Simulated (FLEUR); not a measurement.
# NdZn: parallel and opposed starts, part 3 of 3

Does NdZn prefer parallel or opposed moments?

FLEUR MaX-R8.1; PBE with U = 6 eV on Nd f; all-electron FLAPW, Dirac cores, scalar-relativistic bands.

So far, largest spin moment in the muffin-tin sphere (μB): step 2 (run 1 (ferro +)) 3.29; step 3 (start 2: antiferro q=(0,1/2,1/2) +-) 3.14; step 4 (order 3, typed as antiferro q=(1/2,1/2,1/2) +-) 3.10.

### Step 5. An attempt with other settings

A slip in the input shows what the program catches and what it lets pass.

The input, inp.xml:

```
<?xml version="1.0" encoding="UTF-8" standalone="no"?>
<fleurInput fleurInputVersion="0.39">
   <comment>
      NdZn
   </comment>
   <calculationSetup>
      <cutoffs Kmax="400" Gmax="10.8" GmaxXC="10.8" numbands="0"/>
      <scfLoop itmax="75" minDistance="0.0001" maxIterBroyd="15" imix="Anderson" alpha="0.05" precondParam="0.0" spinf="2.0" sdNocoIR="T"/>
      <coreElectrons ctail="T" frcor="F" kcrel="0" coretail_lmax="0"/>
      <xcFunctional name="pbe" relativisticCorrections="F"/>
      <magnetism jspins="2"/>
      <soc l_soc="F" theta="0.0" phi="0.0" spav="F"/>
      <expertModes spex="0" secvar="F"/>
      <geometryOptimization l_f="F" forcealpha="1.0" forcemix="BFGS" epsdisp="0.00001" epsforce="0.00001"/>
      <ldaU l_linMix="F" mixParam="0.05" spinf="1.0"/>
   </calculationSetup>
   <cell>
      <bzIntegration valenceElectrons="26.0" mode="hist" fermiSmearingEnergy="0.00183747">
         <kPointListSelection listName="default-1"/>
         <xi:include xmlns:xi="http://www.w3.org/2001/XInclude" href="kpts.xml"> </xi:include>
      </bzIntegration>
      <xi:include xmlns:xi="http://www.w3.org/2001/XInclude" href="sym.xml"> </xi:include>
      <bulkLattice scale="1.0">
         <bravaisMatrix>
            <row-1>    6.9107284376621996     0.0000000000000000     0.0000000000000000</row-1>
            <row-2>    0.0000000000000000     6.9107284376621996     0.0000000000000000</row-2>
            <row-3>    0.0000000000000000     0.0000000000000000     6.9107284376621996</row-3>
         </bravaisMatrix>
      </bulkLattice>
   </cell>
   <atomSpecies>
      <species name="Neodymium 3.000" element="Nd" atomicNumber="60">
         <mtSphere radius="2.8" gridPoints="925" logIncrement="0.014"/>
         <atomicCutoffs lmax="10" lnonsphr="8"/>
         <electronConfig flipSpins="F">
            <coreConfig>(1s1/2) (2s1/2) (2p1/2) (2p3/2) (3s1/2) (3p1/2) (3p3/2) (4s1/2) (3d3/2) (3d5/2) (4p1/2) (4p3/2) (4d3/2) (4d5/2)</coreConfig>
            <valenceConfig>(5s1/2) (5p1/2) (5p3/2) (6s1/2) (4f5/2) (4f7/2)</valenceConfig>
            <stateOccupation state="(4f5/2)" spinUp="1.2142857142857" spinDown="0.5"/>
            <stateOccupation state="(4f7/2)" spinUp="2.2857142857143" spinDown="0.0"/>
         </electronConfig>
         <energyParameters s="6" p="6" d="5" f="4"/>
         <ldaU l="3" U="6.0" J="0.0" l_amf="F"/>
         <lo type="SCLO" l="0" n="5" eDeriv="0"/>
         <lo type="SCLO" l="1" n="5" eDeriv="0"/>
      </species>
      <species name="Zinc (Zn)" element="Zn" atomicNumber="30">
         <mtSphere radius="2.8" gridPoints="925" logIncrement="0.014"/>
         <atomicCutoffs lmax="10" lnonsphr="8"/>
         <electronConfig flipSpins="F">
            <coreConfig>(1s1/2) (2s1/2) (2p1/2) (2p3/2) (3s1/2) (3p1/2) (3p3/2)</coreConfig>
            <valenceConfig>(4s1/2) (3d3/2) (3d5/2)</valenceConfig>
         </electronConfig>
         <energyParameters s="4" p="4" d="3" f="4"/>
      </species>
   </atomSpecies>
   <atomGroups>
      <atomGroup species="Neodymium 3.000">
         <relPos label="                   1">.0000000000 .0000000000 .0000000000</relPos>
         <force calculate="T" relaxXYZ="TTT"/>
      </atomGroup>
      <atomGroup species="Zinc (Zn)">
         <relPos label="                   2">1.000/2.000 1.000/2.000 1.000/2.000</relPos>
         <force calculate="T" relaxXYZ="TTT"/>
      </atomGroup>
   </atomGroups>
   <output dos="F" band="F" slice="F">
      <bandDOS minEnergy="-.5*Htr" maxEnergy="0.5*Htr" sigma="0.015" storeEVData="T"/>
      <plotting iplot="0" polar="F">
         <plot TwoD="T" vec1="  1.0  0.0  0.0" vec2="  0.0  1.0  0.0" vec3="  0.0  0.0  1.0" zero="  0.0  0.0  0.0" file="plot"/>
      </plotting>
      <moessbauerParams electricFieldGradient="F" isomerShift="F" coreHyperfine="F" valenceHyperfine="F"/>
   </output>
</fleurInput>
```

The input, crystal.txt:

```
NdZn
&input film=F cartesian=F /
3.65700000000  0.00000000000  0.00000000000
0.00000000000  3.65700000000  0.00000000000
0.00000000000  0.00000000000  3.65700000000
1.8897261246
1.0 1.0 1.0

2
60 0.00000000000  0.00000000000  0.00000000000 : 3.000
30 0.50000000000  0.50000000000  0.50000000000

&kpt div1=6 div2=6 div3=6 gamma=T /
```

The run is started by

```console
OMP_NUM_THREADS=1 inpgen -f crystal.txt > inpgen.log  # inp.xml is then edited as shown
OMP_NUM_THREADS=1 mpirun -n 4 fleur_MPI > fleur.log
```

Output:

```text
[banner, memory and clock lines left out]
Welcome to FLEUR        (www.flapw.de)
      MaX-Release 8.1          (www.max-centre.eu)

 ========== k-point set info ==========
 Selected k-point list: default-1
 k-point list type: mesh
 6 x 6 x 6
 Number of k points: 20

 ------------Calculation Setup---------------------------
 Number of PE/node        :            4
 Number of OMP-threads    :            1
 k-points in parallel     :            4
 pe's per k-point         :            1
 No of k-point loops      :            5
 Eigenvalue solver        :       lapack
 Number of basis functions:     ********
 Approximate size of matrices (H+S) per k-point: ************* GB
```

The job ended after 13 s (4 MPI ranks of Intel Xeon 6975P-C (Granite Rapids), shared host; peak memory 3.5 GiB).

The run ended with an error.

The job was stopped from outside, at its memory limit.

The fault in the input: a cutoff typed in eV.

Kmax is a wavevector in 1/bohr, usually 3.5 to 5.

### Step 6. Energies of the orders

Free energies are divided by the number of seeded atoms, so that cells of unlike size compare. Wavevectors q in the names are fractions of the primitive cell's reciprocal vectors.

Orders:

| start | final state | typed order kept | energy over the lowest (meV a seeded atom) | largest sphere moment (μB) | net moment (μB a primitive cell) | mesh matched | CPU time (s) |
| --- | --- | --- | --- | --- | --- | --- | --- |
| ferro + | ferromagnetic | yes | 0 | 3.294 | 3.622 | yes | 55.28 |
| antiferro q=(0,1/2,1/2) +- | antiferromagnetic | yes | 22.95 | 3.135 | 0 | yes | 210.4 |
| antiferro q=(1/2,1/2,1/2) +- | antiferromagnetic | yes | 26.04 | 3.1 | 0 | yes | 150 |

### Step 7. Spin–orbit coupling, moments along [001]

Spin–orbit coupling ties the spins to the lattice and lets orbital moments form.

A new self-consistent run of the start ferro +, with the moments along z. Here n_mmp_mat seeds f states of whole m by Hund's three rules. The k list default-1 (kpts.xml, not shown) is a Γ-centred 6×6×6 mesh.

The input, inp.xml:

```
<?xml version="1.0" encoding="UTF-8" standalone="no"?>
<fleurInput fleurInputVersion="0.39">
   <comment>
      NdZn
   </comment>
   <calculationSetup>
      <cutoffs Kmax="3.6" Gmax="10.8" GmaxXC="10.8" numbands="66"/>
      <scfLoop itmax="130" minDistance="0.0001" maxIterBroyd="15" imix="Anderson" alpha="0.05" precondParam="0.0" spinf="2.0" sdNocoIR="T"/>
      <coreElectrons ctail="T" frcor="F" kcrel="0" coretail_lmax="0"/>
      <xcFunctional name="pbe" relativisticCorrections="F"/>
      <magnetism jspins="2"/>
      <soc l_soc="T" theta="0.0" phi="0.0" spav="F"/>
      <expertModes spex="0" secvar="F"/>
      <geometryOptimization l_f="F" forcealpha="1.0" forcemix="BFGS" epsdisp="0.00001" epsforce="0.00001"/>
      <ldaU l_linMix="F" mixParam="0.05" spinf="1.0"/>
   </calculationSetup>
   <cell>
      <bzIntegration valenceElectrons="26.0" mode="hist" fermiSmearingEnergy="0.00183747">
         <kPointListSelection listName="default-1"/>
         <xi:include xmlns:xi="http://www.w3.org/2001/XInclude" href="kpts.xml"> </xi:include>
      </bzIntegration>
      <xi:include xmlns:xi="http://www.w3.org/2001/XInclude" href="sym.xml"> </xi:include>
      <bulkLattice scale="1.0">
         <bravaisMatrix>
            <row-1>    6.9107284376621996     0.0000000000000000     0.0000000000000000</row-1>
            <row-2>    0.0000000000000000     6.9107284376621996     0.0000000000000000</row-2>
            <row-3>    0.0000000000000000     0.0000000000000000     6.9107284376621996</row-3>
         </bravaisMatrix>
      </bulkLattice>
   </cell>
   <atomSpecies>
      <species name="Neodymium 3.000" element="Nd" atomicNumber="60">
         <mtSphere radius="2.8" gridPoints="925" logIncrement="0.014"/>
         <atomicCutoffs lmax="10" lnonsphr="8"/>
         <electronConfig flipSpins="F">
            <coreConfig>(1s1/2) (2s1/2) (2p1/2) (2p3/2) (3s1/2) (3p1/2) (3p3/2) (4s1/2) (3d3/2) (3d5/2) (4p1/2) (4p3/2) (4d3/2) (4d5/2)</coreConfig>
            <valenceConfig>(5s1/2) (5p1/2) (5p3/2) (6s1/2) (4f5/2) (4f7/2)</valenceConfig>
            <stateOccupation state="(4f5/2)" spinUp="1.2142857142857" spinDown="0.5"/>
            <stateOccupation state="(4f7/2)" spinUp="2.2857142857143" spinDown="0.0"/>
         </electronConfig>
         <energyParameters s="6" p="6" d="5" f="4"/>
         <ldaU l="3" U="6.0" J="0.0" l_amf="F"/>
         <lo type="SCLO" l="0" n="5" eDeriv="0"/>
         <lo type="SCLO" l="1" n="5" eDeriv="0"/>
      </species>
      <species name="Zinc (Zn)" element="Zn" atomicNumber="30">
         <mtSphere radius="2.8" gridPoints="925" logIncrement="0.014"/>
         <atomicCutoffs lmax="10" lnonsphr="8"/>
         <electronConfig flipSpins="F">
            <coreConfig>(1s1/2) (2s1/2) (2p1/2) (2p3/2) (3s1/2) (3p1/2) (3p3/2)</coreConfig>
            <valenceConfig>(4s1/2) (3d3/2) (3d5/2)</valenceConfig>
         </electronConfig>
         <energyParameters s="4" p="4" d="3" f="4"/>
      </species>
   </atomSpecies>
   <atomGroups>
      <atomGroup species="Neodymium 3.000">
         <relPos label="                   1">.0000000000 .0000000000 .0000000000</relPos>
         <force calculate="T" relaxXYZ="TTT"/>
      </atomGroup>
      <atomGroup species="Zinc (Zn)">
         <relPos label="                   2">1.000/2.000 1.000/2.000 1.000/2.000</relPos>
         <force calculate="T" relaxXYZ="TTT"/>
      </atomGroup>
   </atomGroups>
   <output dos="F" band="F" slice="F">
      <bandDOS minEnergy="-.5*Htr" maxEnergy="0.5*Htr" sigma="0.015" storeEVData="T"/>
      <plotting iplot="0" polar="F">
         <plot TwoD="T" vec1="  1.0  0.0  0.0" vec2="  0.0  1.0  0.0" vec3="  0.0  0.0  1.0" zero="  0.0  0.0  0.0" file="plot"/>
      </plotting>
      <moessbauerParams electricFieldGradient="F" isomerShift="F" coreHyperfine="F" valenceHyperfine="F"/>
   </output>
</fleurInput>
```

The input, crystal.txt:

```
NdZn
&input film=F cartesian=F /
3.65700000000  0.00000000000  0.00000000000
0.00000000000  3.65700000000  0.00000000000
0.00000000000  0.00000000000  3.65700000000
1.8897261246
1.0 1.0 1.0

2
60 0.00000000000  0.00000000000  0.00000000000 : 3.000
30 0.50000000000  0.50000000000  0.50000000000

&soc 0.0000000 0.0000000 /
&kpt div1=6 div2=6 div3=6 gamma=T /
```

Output:

```text
[banner, memory and clock lines left out]
Welcome to FLEUR        (www.flapw.de)
      MaX-Release 8.1          (www.max-centre.eu)

 ========== k-point set info ==========
 Selected k-point list: default-1
 k-point list type: mesh
 6 x 6 x 6
 Number of k points: 44

 [... set-up left out ...]
 Iteration:     1   Distance:      22.54748191 me/bohr^3
 Iteration:     2   Distance:      18.95824161 me/bohr^3
 Iteration:     3   Distance:      13.07143005 me/bohr^3
 Iteration:     4   Distance:       9.44608273 me/bohr^3
 Iteration:     5   Distance:       5.06743747 me/bohr^3
 Iteration:     6   Distance:       1.94769072 me/bohr^3
 Iteration:     7   Distance:       1.00863745 me/bohr^3
 Iteration:     8   Distance:       0.82385876 me/bohr^3
[... lines left out ...]
[... 110 iterations left out ...]
[... lines left out ...]
 Iteration:   125   Distance:       0.00174815 me/bohr^3
 Iteration:   126   Distance:       0.00203186 me/bohr^3
 Iteration:   127   Distance:       0.00269425 me/bohr^3
 Iteration:   128   Distance:       0.00264141 me/bohr^3
 Iteration:   129   Distance:       0.00200299 me/bohr^3
 Iteration:   130   Distance:       0.00147717 me/bohr^3

 ********************************************************************
 Run finished successfully
 Stop message:
   all done
 ********************************************************************

--- out.xml (last complete iteration) ---
<iteration numberForCurrentRun="  130" overallNumber="  130">
         [... left out ...]
         <bandgap value="0.0000000000" units="eV"/>
         <sumValenceSingleParticleEnergies value="-2.4419795310" units="Htr"/>
         <FermiEnergy value="0.3074200946" units="Htr"/>
         [... left out ...]
         <magneticMomentsInMTSpheres units="muBohr">
            <globalMagMoment atomType="1" vec="0.00000   0.00000   3.30273"/>
            <globalMagMoment atomType="2" vec="0.00000   0.00000   0.03816"/>
         </magneticMomentsInMTSpheres>
         <orbitalMomentsInMTSpheres units="muBohr">
            <globalMagMoment atomType="1" vec="0.00000   0.00000  -5.87677"/>
            <globalMagMoment atomType="2" vec="0.00000   0.00000   0.00060"/>
         </orbitalMomentsInMTSpheres>
         [... left out ...]
         <totalEnergy value="   -11426.1761204963" units="Htr">
            <sumOfEigenvalues value="    -6968.4430908136">
               <coreElectrons value="-6966.0011112826"/>
               <valenceElectrons value="-2.4419795310"/>
            </sumOfEigenvalues>
         [... left out ...]
            <freeEnergy value="-11426.1764997336"/>
            <extrapolationTo0K value="-11426.1763101150"/>
         </totalEnergy>
         [... left out ...]
         <ldaUDensityMatrixConvergence>
            <distance spin="1" distance="0.000099"/>
            <distance spin="2" distance="0.000002"/>
         </ldaUDensityMatrixConvergence>
         <densityConvergence units="me/bohr^3">
            <chargeDensity spin="1" distance="0.0013047117"/>
            <chargeDensity spin="2" distance="0.0004136414"/>
            <overallChargeDensity distance="0.0012508819"/>
            <spinDensity distance="0.0014771724"/>
         </densityConvergence>
      </iteration>
```

Run time: 3.1 min. Hardware: 4 MPI ranks; peak memory 0.38 GiB.

The run stopped without converging, so none of its numbers is a property of the system.

After 130 cycles the density distance stands at 0.0015 me/bohr³, above the threshold of 0.0001.

### Step 8. What came out

```
lowest state found       : ferromagnetic (typed ferro +)
largest site spin moment : 3.29 μB
next finished state      : antiferromagnetic, 23.0 meV a seeded atom higher
```

The lowest state found is ferromagnetic, reached from the start ferro +, with moments up to 3.29 μB. The next finished state costs 23 meV a seeded atom. The self-consistent run with spin–orbit coupling gave no result. This is the lowest of 3 finished starts, no proof of the ground state. Open f shells have many stationary orbital fillings, so the state need not be the lowest, and spin-only moments miss the orbital part.

[Logs and program files are shortened in this print: banners, set-up blocks, solver, clock and traceback lines can be left out without a mark of their own.]

[Logs are printed without paths, hosts, clocks, repeated set-up lines and the standing remarks that a program may print on its own settings, such as how far it seeks lower states.]

[Hosts, paths, dates, database ids (printed as entryN), source tags and the programs' standing remarks are cut or masked in the printed files.]

[Where a cell is said to come from a database of computed structures, the database is the Materials Project.]
